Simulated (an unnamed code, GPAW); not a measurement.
# Polarisability and absorbance of two-dimensional TePdS (model structure)

Aim: how much light one layer of TePdS (model structure) absorbs, and at which energies. The structure is a model built here, which may or may not match a known phase. The cell is first relaxed with the unnamed code.

Main program and level: GPAW 26.7.0; DFT, RPBE, plane-wave PAW (GPAW data sets), scalar-relativistic, RPA, optical limit.

## Step 1: Starting point

The cell holds 3 atoms: 1 Te, 1 Pd and 1 S. Its edges and angles: a = 3.794 Å, b = 3.794 Å, c = 28.949 Å, α = 90.0°, β = 90.0°, γ = 120.0°. All Se replaced by S in a single layer of TePdSe. Vacuum lies along c. The height across the vacuum is the one that the program set for its solve, not the one typed.

## Step 2: Relaxation

The structure was built or cut out here, so it is relaxed before any spectrum is computed.

This step: DFT, RPBE, plane-wave PAW, default files, scalar-relativistic, relaxation (unnamed code).

input.yaml

```yaml
crystal:
  lattice:
    - [3.7938896042, 0.0, 0.0]
    - [-1.8969448021, 3.2856047764, 0.0]
    - [0.0, 0.0, 18.66527267]
  atoms:
    - { symbol: Te, position: [0.6666666667, 0.3333333333, 0.56896872] }
    - { symbol: Pd, position: [0.0, 0.0, 0.49652134] }
    - { symbol: S, position: [0.3333333333, 0.6666666667, 0.43103128] }
  periodic: [true, true, false]
kpoints:
  mp_grid: { grid: [7, 7, 1] }
scf:
  occupations: { method: fermi_dirac, width: 0.05 }
hamiltonian:
  xc: rpbe
output:
  forces: true
  stress: true
relax:
  f_tol: 0.02
  max_steps: 50
  cell: {}
```

Command:

```sh
$ dft run input.yaml --threads 1 --pin off --max-ram 4096MiB --backend cpu --events-out ev --progress --plain --runs-dir out
```

Numbers of over 12 decimals in the logs are rounded to 6 here.

The program printed:

```text
Warning: crystal.periodic: the lattice vector that does not repeat stood 0.000° off the slab's normal, 18.665 Å along it as the deck builds it. The run solves the slab on a vector along the normal, 28.949 Å long, with every atom where it was (on the deck's vector they left 16.09 Å outside them, and the widest stretch free of ions among them is 1.35 Å). A fractional position that the run reports is one of the run's ce [...]
crystal.periodic: the lattice vector that does not repeat stood 0.000° off the slab's normal, 18.665 Å along it as the deck builds it. The run solves the slab on a vector along the normal, 28.949 Å long, with every atom where it was (on the deck's vector they left 16.09 Å outside them, and the widest stretch free of ions among them is 1.35 Å). A fractional position that the run reports is one of the run's cell, which [...]
Engine: dft, aarch64-unknown-linux-gnu
Pseudopotentials: kind: paw
Pseudopotential: Te, paw, valence charge 16, recommended cutoff 420 eV (normal), Te.paw
Pseudopotential: Pd, paw, valence charge 18, recommended cutoff 420 eV (normal), Pd.paw
Pseudopotential: S, paw, valence charge 6, recommended cutoff 420 eV (normal), S.paw
Functional definition: RPBE
  parameter kappa = 0.804
  parameter beta = 0.066725
  exchange = rpbe_x(kappa = kappa, mu = beta*pi^2/3)
  correlation = pbe_c(beta = beta)
Crystal: 3 atoms, lattice volume = 360.859 Å³
Basis set: ecut = 420 eV, 7057 PW (Γ), exchange–correlation on 54×54×400 points (8 copies of the dense FFT grid, shifted against one another)
Bands: 24, of which v1, the nominal top of the filled ones, is band 20 counted from 1 (19 counted from 0)
Symmetry: 6 space group operations
Space group: P3m1 (ITA 156), of the structure as read, at distance tolerance 7.1e-5 Å
k-points: 8 of 49 (time reversal used)
Non-local potential: Te, projectors of the file, l = 0: 2, l = 1: 2, l = 2: 2, l = 3: 2
Non-local potential: Pd, projectors of the file, l = 0: 2, l = 1: 2, l = 2: 2, l = 3: 1
Non-local potential: S, projectors of the file, l = 0: 2, l = 1: 2, l = 2: 2
PAW form: soft (Blöchl's): semilocal exchange-correlation on the pseudo side does not see the compensation charge
PAW frozen core: Te, regenerated for the run's functional, and the local potential with it (the file was generated under x = pbe(κ = 0.804, μ = 0.219515), c = pbe(β = 0.066725))
PAW frozen core: Pd, regenerated for the run's functional, and the local potential with it (the file was generated under x = pbe(κ = 0.804, μ = 0.219515), c = pbe(β = 0.066725))
PAW frozen core: S, regenerated for the run's functional, and the local potential with it (the file was generated under x = pbe(κ = 0.804, μ = 0.219515), c = pbe(β = 0.066725))
PAW one-centre angular grid: Te, 590 points (default); XC on 64 Gauss nodes
PAW one-centre angular grid: Pd, 590 points (default); XC on 64 Gauss nodes
PAW one-centre angular grid: S, 110 points (default); XC on 64 Gauss nodes
Initial density: superposition of atomic densities (neutral atoms: chi_scale 0, normalization atom), corrected by the library's trained network
Initial wavefunctions: pseudopotential atomic-orbital guess
Functional: x = rpbe, c = pbe(β = 0.066725)
SCF iter   1: F=—  HF=-14875.371634 eV  |F-HF|=—  |Δ(HF+E_count)|=         —  Δρ=1.64e-3  dr2=1.23e-2  ethr=1.77e-3  ⟨swp⟩=15.9  Hψ=1582  notcnv=0
preconditioner: auto → none  [insulator: Δε(μ)=0.718 eV  Ē_g=8.060 eV  σ=0.050 eV  W_gap=1.00  n_scr=16 (ndim 8)  ℏωp=9.2 eV  f_vac=0.777  D(μ)=0.01/eV (n_scr^D=0)  ε∞_Penn≈2.3]
SCF iter   2: F=—  HF=-14875.377509 eV  |F-HF|=—  |Δ(HF+E_count)|=   5.88e-3  Δρ=1.59e-3  dr2=6.31e-2  ethr=3.07e-5  ⟨swp⟩=3.6  Hψ=554  notcnv=0
SCF iter   3: F=—  HF=-14875.381777 eV  |F-HF|=—  |Δ(HF+E_count)|=   4.27e-3  Δρ=1.81e-3  dr2=1.32e-1  ethr=3.07e-5  ⟨swp⟩=4.9  Hψ=484  notcnv=0
SCF iter   4: F=—  HF=-14875.373517 eV  |F-HF|=—  |Δ(HF+E_count)|=   8.26e-3  Δρ=9.11e-4  dr2=1.50e-2  ethr=3.07e-5  ⟨swp⟩=2.4  Hψ=262  notcnv=0
SCF iter   5: F=—  HF=-14875.372526 eV  |F-HF|=—  |Δ(HF+E_count)|=   9.91e-4  Δρ=2.27e-4  dr2=2.65e-4  ethr=3.07e-5  ⟨swp⟩=2.8  Hψ=260  notcnv=0
SCF iter   6: F=—  HF=-14875.372723 eV  |F-HF|=—  |Δ(HF+E_count)|=   1.98e-4  Δρ=1.04e-4  dr2=4.04e-5  ethr=6.62e-7  ⟨swp⟩=3.8  Hψ=469  notcnv=0
SCF iter   7: F=—  HF=-14875.372635 eV  |F-HF|=—  |Δ(HF+E_count)|=   8.83e-5  Δρ=4.01e-5  dr2=9.07e-6  ethr=1.01e-7  ⟨swp⟩=3.9  Hψ=441  notcnv=0
SCF iter   8: F=—  HF=-14875.372640 eV  |F-HF|=—  |Δ(HF+E_count)|=   4.92e-6  Δρ=2.35e-5  dr2=4.08e-6  ethr=2.27e-8  ⟨swp⟩=2.2  Hψ=280  notcnv=0
SCF iter   9: F=—  HF=-14875.372640 eV  |F-HF|=—  |Δ(HF+E_count)|=   1.54e-7  Δρ=6.91e-6  dr2=3.68e-7  ethr=1.02e-8  ⟨swp⟩=2.4  Hψ=309  notcnv=0
SCF iter  10: F=-14875.372640 eV  HF=-14875.372640 eV  |F-HF|=1.51e-9  |Δ(HF+E_count)|=   1.60e-8  Δρ=7.50e-7  dr2=1.88e-9  ethr=2.50e-10  ⟨swp⟩=5.0  Hψ=1081  notcnv=0
SCF 1 converged in 10 iterations: F = -14875.372640 eV  dr2 = 1.88e-9
  greatest PAW one-centre occupation: 1.000 electrons in one spin orbital (limit 2), on the Pd atom at site 1 (counted from 0), in its partial waves of l = 0
relax step   1: F+E_penalty+E_count = -14875.37264000 eV  Δ(F+E_penalty+E_count) = +0.000e0 eV  max|allowed force component| = 1.053e0 eV/Å  Δτ_max = 0.0000 Å  P = +2.530 N/m  Ω = 360.859 Å³  fix = [c, alpha, beta]  reactions: c +0.000 N/m  (10 SCF iters, dr2 threshold 1.00e-7 eV, accepted)
Crystal: 3 atoms, lattice volume = 368.651 Å³
Basis set: ecut = 420 eV, 7153 PW (Γ), exchange–correlation on 54×54×400 points (8 copies of the dense FFT grid, shifted against one another)
Initial density: handed on by an earlier stage of this run
Initial wavefunctions: those handed on with the density
iter 1 solved again at ethr=2.92e-4 eV; its pass at ethr=3.10e-3 eV (dr2=1.17e-1 eV) is discarded
SCF iter   1: F=—  HF=-14875.410035 eV  |F-HF|=—  |Δ(HF+E_count)|=         —  Δρ=6.87e-3  dr2=1.16e-1  ethr=2.92e-4  ⟨swp⟩=2.0  Hψ=1489  notcnv=0
preconditioner: auto → LDOS  [insulator: Δε(μ)=0.288 eV  Ē_g=7.726 eV  σ=0.050 eV  W_gap=0.88  n_scr=16 (ndim 8)  ℏωp=9.1 eV  f_vac=0.772  D(μ)=0.32/eV (n_scr^D=2)  ε∞_Penn≈2.4  β→1.0]
SCF iter   2: F=—  HF=-14875.425496 eV  |F-HF|=—  |Δ(HF+E_count)|=   1.55e-2  Δρ=4.22e-3  dr2=1.51e-1  ethr=2.91e-4  ⟨swp⟩=3.6  Hψ=452  notcnv=0
SCF iter   3: F=—  HF=-14875.401136 eV  |F-HF|=—  |Δ(HF+E_count)|=   2.44e-2  Δρ=8.49e-4  dr2=3.69e-3  ethr=2.91e-4  ⟨swp⟩=3.6  Hψ=431  notcnv=0
SCF iter   4: F=—  HF=-14875.401500 eV  |F-HF|=—  |Δ(HF+E_count)|=   3.64e-4  Δρ=3.25e-4  dr2=4.79e-4  ethr=9.23e-6  ⟨swp⟩=2.8  Hψ=403  notcnv=0
[...]
Crystal: 3 atoms, lattice volume = 369.346 Å³
Basis set: ecut = 420 eV, 7177 PW (Γ), exchange–correlation on 54×54×400 points (8 copies of the dense FFT grid, shifted against one another)
iter 1 solved again at ethr=3.35e-5 eV; its pass at ethr=3.10e-3 eV (dr2=1.34e-2 eV) is discarded
SCF iter   1: F=—  HF=-14875.439898 eV  |F-HF|=—  |Δ(HF+E_count)|=         —  Δρ=2.32e-3  dr2=1.30e-2  ethr=3.35e-5  ⟨swp⟩=2.6  Hψ=1311  notcnv=0
preconditioner: auto → none  [insulator: Δε(μ)=0.532 eV  Ē_g=7.862 eV  σ=0.050 eV  W_gap=0.99  n_scr=16 (ndim 8)  ℏωp=9.1 eV  f_vac=0.777  D(μ)=0.05/eV (n_scr^D=0)  ε∞_Penn≈2.3]
SCF iter   2: F=—  HF=-14875.456012 eV  |F-HF|=—  |Δ(HF+E_count)|=   1.61e-2  Δρ=2.81e-3  dr2=2.53e-1  ethr=3.24e-5  ⟨swp⟩=3.1  Hψ=368  notcnv=0  recentre
SCF iter   3: F=—  HF=-14875.439860 eV  |F-HF|=—  |Δ(HF+E_count)|=   1.62e-2  Δρ=1.88e-3  dr2=1.41e-2  ethr=3.24e-5  ⟨swp⟩=3.1  Hψ=379  notcnv=0
SCF iter   4: F=—  HF=-14875.439188 eV  |F-HF|=—  |Δ(HF+E_count)|=   6.72e-4  Δρ=1.62e-3  dr2=2.93e-3  ethr=3.24e-5  ⟨swp⟩=1.1  Hψ=238  notcnv=0
SCF iter   5: F=—  HF=-14875.439216 eV  |F-HF|=—  |Δ(HF+E_count)|=   2.80e-5  Δρ=1.06e-3  dr2=1.00e-3  ethr=7.32e-6  ⟨swp⟩=2.1  Hψ=250  notcnv=0
SCF iter   6: F=—  HF=-14875.439508 eV  |F-HF|=—  |Δ(HF+E_count)|=   2.92e-4  Δρ=1.66e-4  dr2=2.46e-4  ethr=2.50e-6  ⟨swp⟩=2.9  Hψ=371  notcnv=0
SCF iter   7: F=—  HF=-14875.439336 eV  |F-HF|=—  |Δ(HF+E_count)|=   1.72e-4  Δρ=6.49e-5  dr2=1.36e-5  ethr=6.14e-7  ⟨swp⟩=3.4  Hψ=396  notcnv=0
SCF iter   8: F=—  HF=-14875.439337 eV  |F-HF|=—  |Δ(HF+E_count)|=   1.18e-6  Δρ=3.07e-5  dr2=2.34e-6  ethr=3.41e-8  ⟨swp⟩=3.2  Hψ=395  notcnv=0
SCF iter   9: F=-14875.439337 eV  HF=-14875.439337 eV  |F-HF|=2.35e-8  |Δ(HF+E_count)|=   3.48e-7  Δρ=7.92e-6  dr2=8.89e-8  ethr=7.50e-10  ⟨swp⟩=5.1  Hψ=1081  notcnv=0
SCF 3 converged in 9 iterations: F = -14875.439337 eV  dr2 = 8.89e-8
relax step   3: F+E_penalty+E_count = -14875.43933672 eV  Δ(F+E_penalty+E_count) = -3.808e-2 eV  max|allowed force component| = 1.739e-1 eV/Å  Δτ_max = 0.0697 Å  P = -0.039 N/m  Ω = 369.346 Å³  energy of the carried Pulay correction = -3.366e-4 eV  fix = [c, alpha, beta]  reactions: c -0.000 N/m  (9 SCF iters, dr2 threshold 3.00e-7 eV, accepted)
[...]
relax step   4: F+E_penalty+E_count = -14875.44056527 eV  Δ(F+E_penalty+E_count) = -1.229e-3 eV  max|allowed force component| = 1.643e-2 eV/Å  Δτ_max = 0.0092 Å  P = +0.109 N/m  Ω = 369.000 Å³  energy of the carried Pulay correction = -3.230e-4 eV  fix = [c, alpha, beta]  reactions: c +0.000 N/m  (9 SCF iters, dr2 threshold 3.00e-7 eV, accepted)
[...]
relax step   5: F+E_penalty+E_count = -14875.44062326 eV  Δ(F+E_penalty+E_count) = -5.800e-5 eV  max|allowed force component| = 3.193e-3 eV/Å  Δτ_max = 0.0003 Å  P = +0.038 N/m  Ω = 369.455 Å³  energy of the carried Pulay correction = -3.409e-4 eV  fix = [c, alpha, beta]  reactions: c +0.000 N/m  (7 SCF iters, dr2 threshold 1.89e-8 eV, accepted)
Initial wavefunctions: pseudopotential atomic-orbital guess (no wavefunctions were taken with the density)
iter 1 solved again at ethr=1.63e-6 eV; its pass at ethr=3.10e-3 eV (dr2=6.52e-4 eV) is discarded
SCF iter   1: F=—  HF=-14875.438848 eV  |F-HF|=—  |Δ(HF+E_count)|=         —  Δρ=8.47e-5  dr2=9.44e-7  ethr=1.63e-6  ⟨swp⟩=4.4  Hψ=2213  notcnv=0
eigensolver tolerance schedule: the retry pair's looser diagonalisation over-reported the residual by 689.68 of it (diagonalisation noise at 0.57 of the residual, at the tolerance the schedule requests for it); recorded, not acted on — ethr = c·dr2/N_el stays at c = 1.0e-1
preconditioner: auto → none  [insulator: Δε(μ)=0.563 eV  Ē_g=7.859 eV  σ=0.050 eV  W_gap=0.99  n_scr=16 (ndim 8)  ℏωp=9.1 eV  f_vac=0.776  D(μ)=0.03/eV (n_scr^D=0)  ε∞_Penn≈2.3]
SCF iter   2: F=—  HF=-14875.440214 eV  |F-HF|=—  |Δ(HF+E_count)|=   1.37e-3  Δρ=4.32e-5  dr2=4.42e-6  ethr=2.36e-9  ⟨swp⟩=4.2  Hψ=563  notcnv=0
SCF iter   3: F=—  HF=-14875.440486 eV  |F-HF|=—  |Δ(HF+E_count)|=   2.72e-4  Δρ=4.05e-5  dr2=2.83e-5  ethr=2.36e-9  ⟨swp⟩=4.2  Hψ=444  notcnv=0  recentre
SCF iter   4: F=—  HF=-14875.440733 eV  |F-HF|=—  |Δ(HF+E_count)|=   2.47e-4  Δρ=1.90e-5  dr2=2.45e-7  ethr=2.36e-9  ⟨swp⟩=3.4  Hψ=337  notcnv=0
SCF iter   5: F=—  HF=-14875.440873 eV  |F-HF|=—  |Δ(HF+E_count)|=   1.40e-4  Δρ=9.21e-6  dr2=1.02e-7  ethr=6.13e-10  ⟨swp⟩=3.8  Hψ=387  notcnv=0
SCF iter   6: F=—  HF=-14875.440920 eV  |F-HF|=—  |Δ(HF+E_count)|=   4.76e-5  Δρ=3.31e-6  dr2=6.72e-9  ethr=2.55e-10  ⟨swp⟩=2.8  Hψ=266  notcnv=0
SCF iter   7: F=—  HF=-14875.440934 eV  |F-HF|=—  |Δ(HF+E_count)|=   1.35e-5  Δρ=1.06e-6  dr2=1.51e-9  ethr=1.68e-11  ⟨swp⟩=3.9  Hψ=396  notcnv=0
SCF iter   8: F=—  HF=-14875.440937 eV  |F-HF|=—  |Δ(HF+E_count)|=   3.06e-6  Δρ=1.34e-7  dr2=6.77e-11  ethr=3.78e-12  ⟨swp⟩=3.5  Hψ=378  notcnv=0
SCF iter   9: F=-14875.440937 eV  HF=-14875.440937 eV  |F-HF|=5.00e-9  |Δ(HF+E_count)|=   9.89e-8  Δρ=2.47e-8  dr2=3.50e-12  ethr=1.00e-12  ⟨swp⟩=10.1  Hψ=1249  notcnv=0
SCF 6 converged in 9 iterations: F = -14875.440937 eV  dr2 = 3.50e-12
relax step   6: F+E_penalty+E_count = -14875.44093706 eV  Δ(F+E_penalty+E_count) = -3.138e-4 eV  max|allowed force component| = 3.117e-3 eV/Å  Δτ_max = 0.0000 Å  P = +0.036 N/m  Ω = 369.455 Å³  fix = [c, alpha, beta]  reactions: c +0.000 N/m  stress off target by 3.57e-2 N/m on what of the cell is left free  SCF on the basis re-selected at this cell (its energy is not comparable with the rows above)  (9 SCF iters)
basis re-selected at this cell: Δ(F+E_penalty+E_count) = -3.138e-4 eV, ΔP = -0.002 N/m vs the last step (what re-selecting the basis moved, of the pressure what is left beyond the Pulay correction that the steps carried, after the strain that the cell walked since its last selection, with what the two solves' SCF thresholds leave and, on support functions, any second-order correction that the steps lacked; it is no m [...]
SCF converged after 9 iterations
Free energy (F): -14875.440937 eV
Harris-Foulkes:  -14875.440937 eV  (|F-HF|=5.00e-9)
Internal energy: -14875.440326 eV  (E = F + TS)
E sigma→0 (E₀):  -14875.440632 eV
Entropy (-TS):   -0.000611 eV (-0.204 meV/atom)
Fermi energy:    -5.128917 eV
--- Per-component energies (eV) ---
  E_band       = -1157.562122
  E_kinetic    = 796.107472
  E_local      = -72075.936048  (includes V_loc(G=0)·N_el)
  E_nonlocal   = -68.159188
  E_hartree    = 35651.221386
  E_xc         = -389.059844
  E_vxc        = -400.724353  (∫ρ·V_xc dr)
  E_paw        = -9031.496479  (= ΣΔE_a)
  E_vpaw       = -711.293058  (= ΣTr[D̂ρ^β])
  E_aug_tail   = 0.000020  (compensation charges beyond the density's cutoff)
  E_ewald      = 30242.066749
  E_core_change = -0.184394  (= ΣΔE_core)
  E_smearing   = -0.000611  (= −TS)
  E_closure    = 0.000000  (closes the sum)
  Σ components = -14875.440937   (vs F -14875.440937, Δ=0.00e0)
--- Forces (eV/Å), atoms counted from 1 ---
  atom   1  Te     0.00000000    -0.00000000     0.00032450
  atom   2  Pd     0.00000000     0.00000000     0.00279246
  atom   3  S      0.00000000     0.00000000    -0.00311721
  max |Σ_I F_I| component: 2.57e-7 eV/Å
--- 2D stress c σ (N/m, compression-positive) ---
        0.035693       0.000000      -0.000000
        0.000000       0.035693      -0.000000
       -0.000000      -0.000000       0.000000
  P = ½ c Tr σ = 0.0357 N/m
--- Relaxed structure (5 steps of the walk, 5 accepted, 1 SCFs on fresh bases) ---
  F+E_penalty+E_count = -14875.44093706 eV   max|allowed force component| = 3.117e-3 eV/Å   (the final SCF, on the basis selected at the relaxed cell)
  cell:  # Å, volume = 369.4550 Å³
    - [3.838810, 0.0, 0]
    - [-1.919405, 3.324507, 0]
    - [0, 0, 28.949280]
  atoms:
    - { symbol: Te, position: [0.666667, 0.333333, 0.368430] }
    - { symbol: Pd, position: [-1.8436289576494773e-18, -5.267511307569934e-19, 0.318521] }
    - { symbol: S, position: [0.333333, 0.666667, 0.277943] }
```

Run time: 35 s. Hardware: 1 thread of Arm Neoverse V2, shared host; peak memory 0.49 GiB.

With the open boundary the program solves in a cell lengthened to 28.9 Å along the normal; volumes below are of that cell.

The steps of the relaxation:

```csv
step,energy less that of the first step (eV),largest force component (eV/Å),volume (Å³)
1,0.0000,1.0530,360.86
2,-0.0286,0.6934,368.65
3,-0.0667,0.1739,369.35
4,-0.0679,0.0164,369.00
5,-0.0680,0.0032,369.46
6*,-0.0683,0.0031,369.46
```

Relaxation steps marked * repeat the geometry before them on a plane-wave basis chosen anew for their cell, so energy and pressure can jump there.

The run keeps the 6 symmetry operations that it works with, so distortions that break them were not tested.

| cell as run | before | after | change |
| --- | --- | --- | --- |
| a (Å) | 3.794 | 3.839 | +1.2 % |
| b (Å) | 3.794 | 3.839 | +1.2 % |

The atoms that moved most (Å, along periodic axes as changes of fractional coordinates times the final cell, across vacuum about the mean position):

```
atom     dx     dy      dz  length
 Pd2  0.000  0.000  -0.047   0.047
 Te1  0.000  0.000   0.046   0.046
```

The relaxed structure:

```
Te Pd S
1.0
     3.83881    0.00000    0.00000
    -1.91940    3.32451    0.00000
     0.00000    0.00000   28.94928
Te Pd S
1 1 1
Direct
  0.66667 0.33333 0.36843
  0.00000 0.00000 0.31852
  0.33333 0.66667 0.27794
```

The relaxation ends with a largest force component of 0.0031 eV/Å.

[end of part 1 of 2]

[Machine, clock and banner lines and Python warnings are left out of the logs.]

[Logs are printed without paths, hosts, clocks, repeated set-up lines and the standing remarks that a program may print on its own settings, such as how far it seeks lower states.]

[Hosts, paths, dates, database ids (printed as entryN), source tags and the programs' standing remarks are cut or masked in the printed files.]
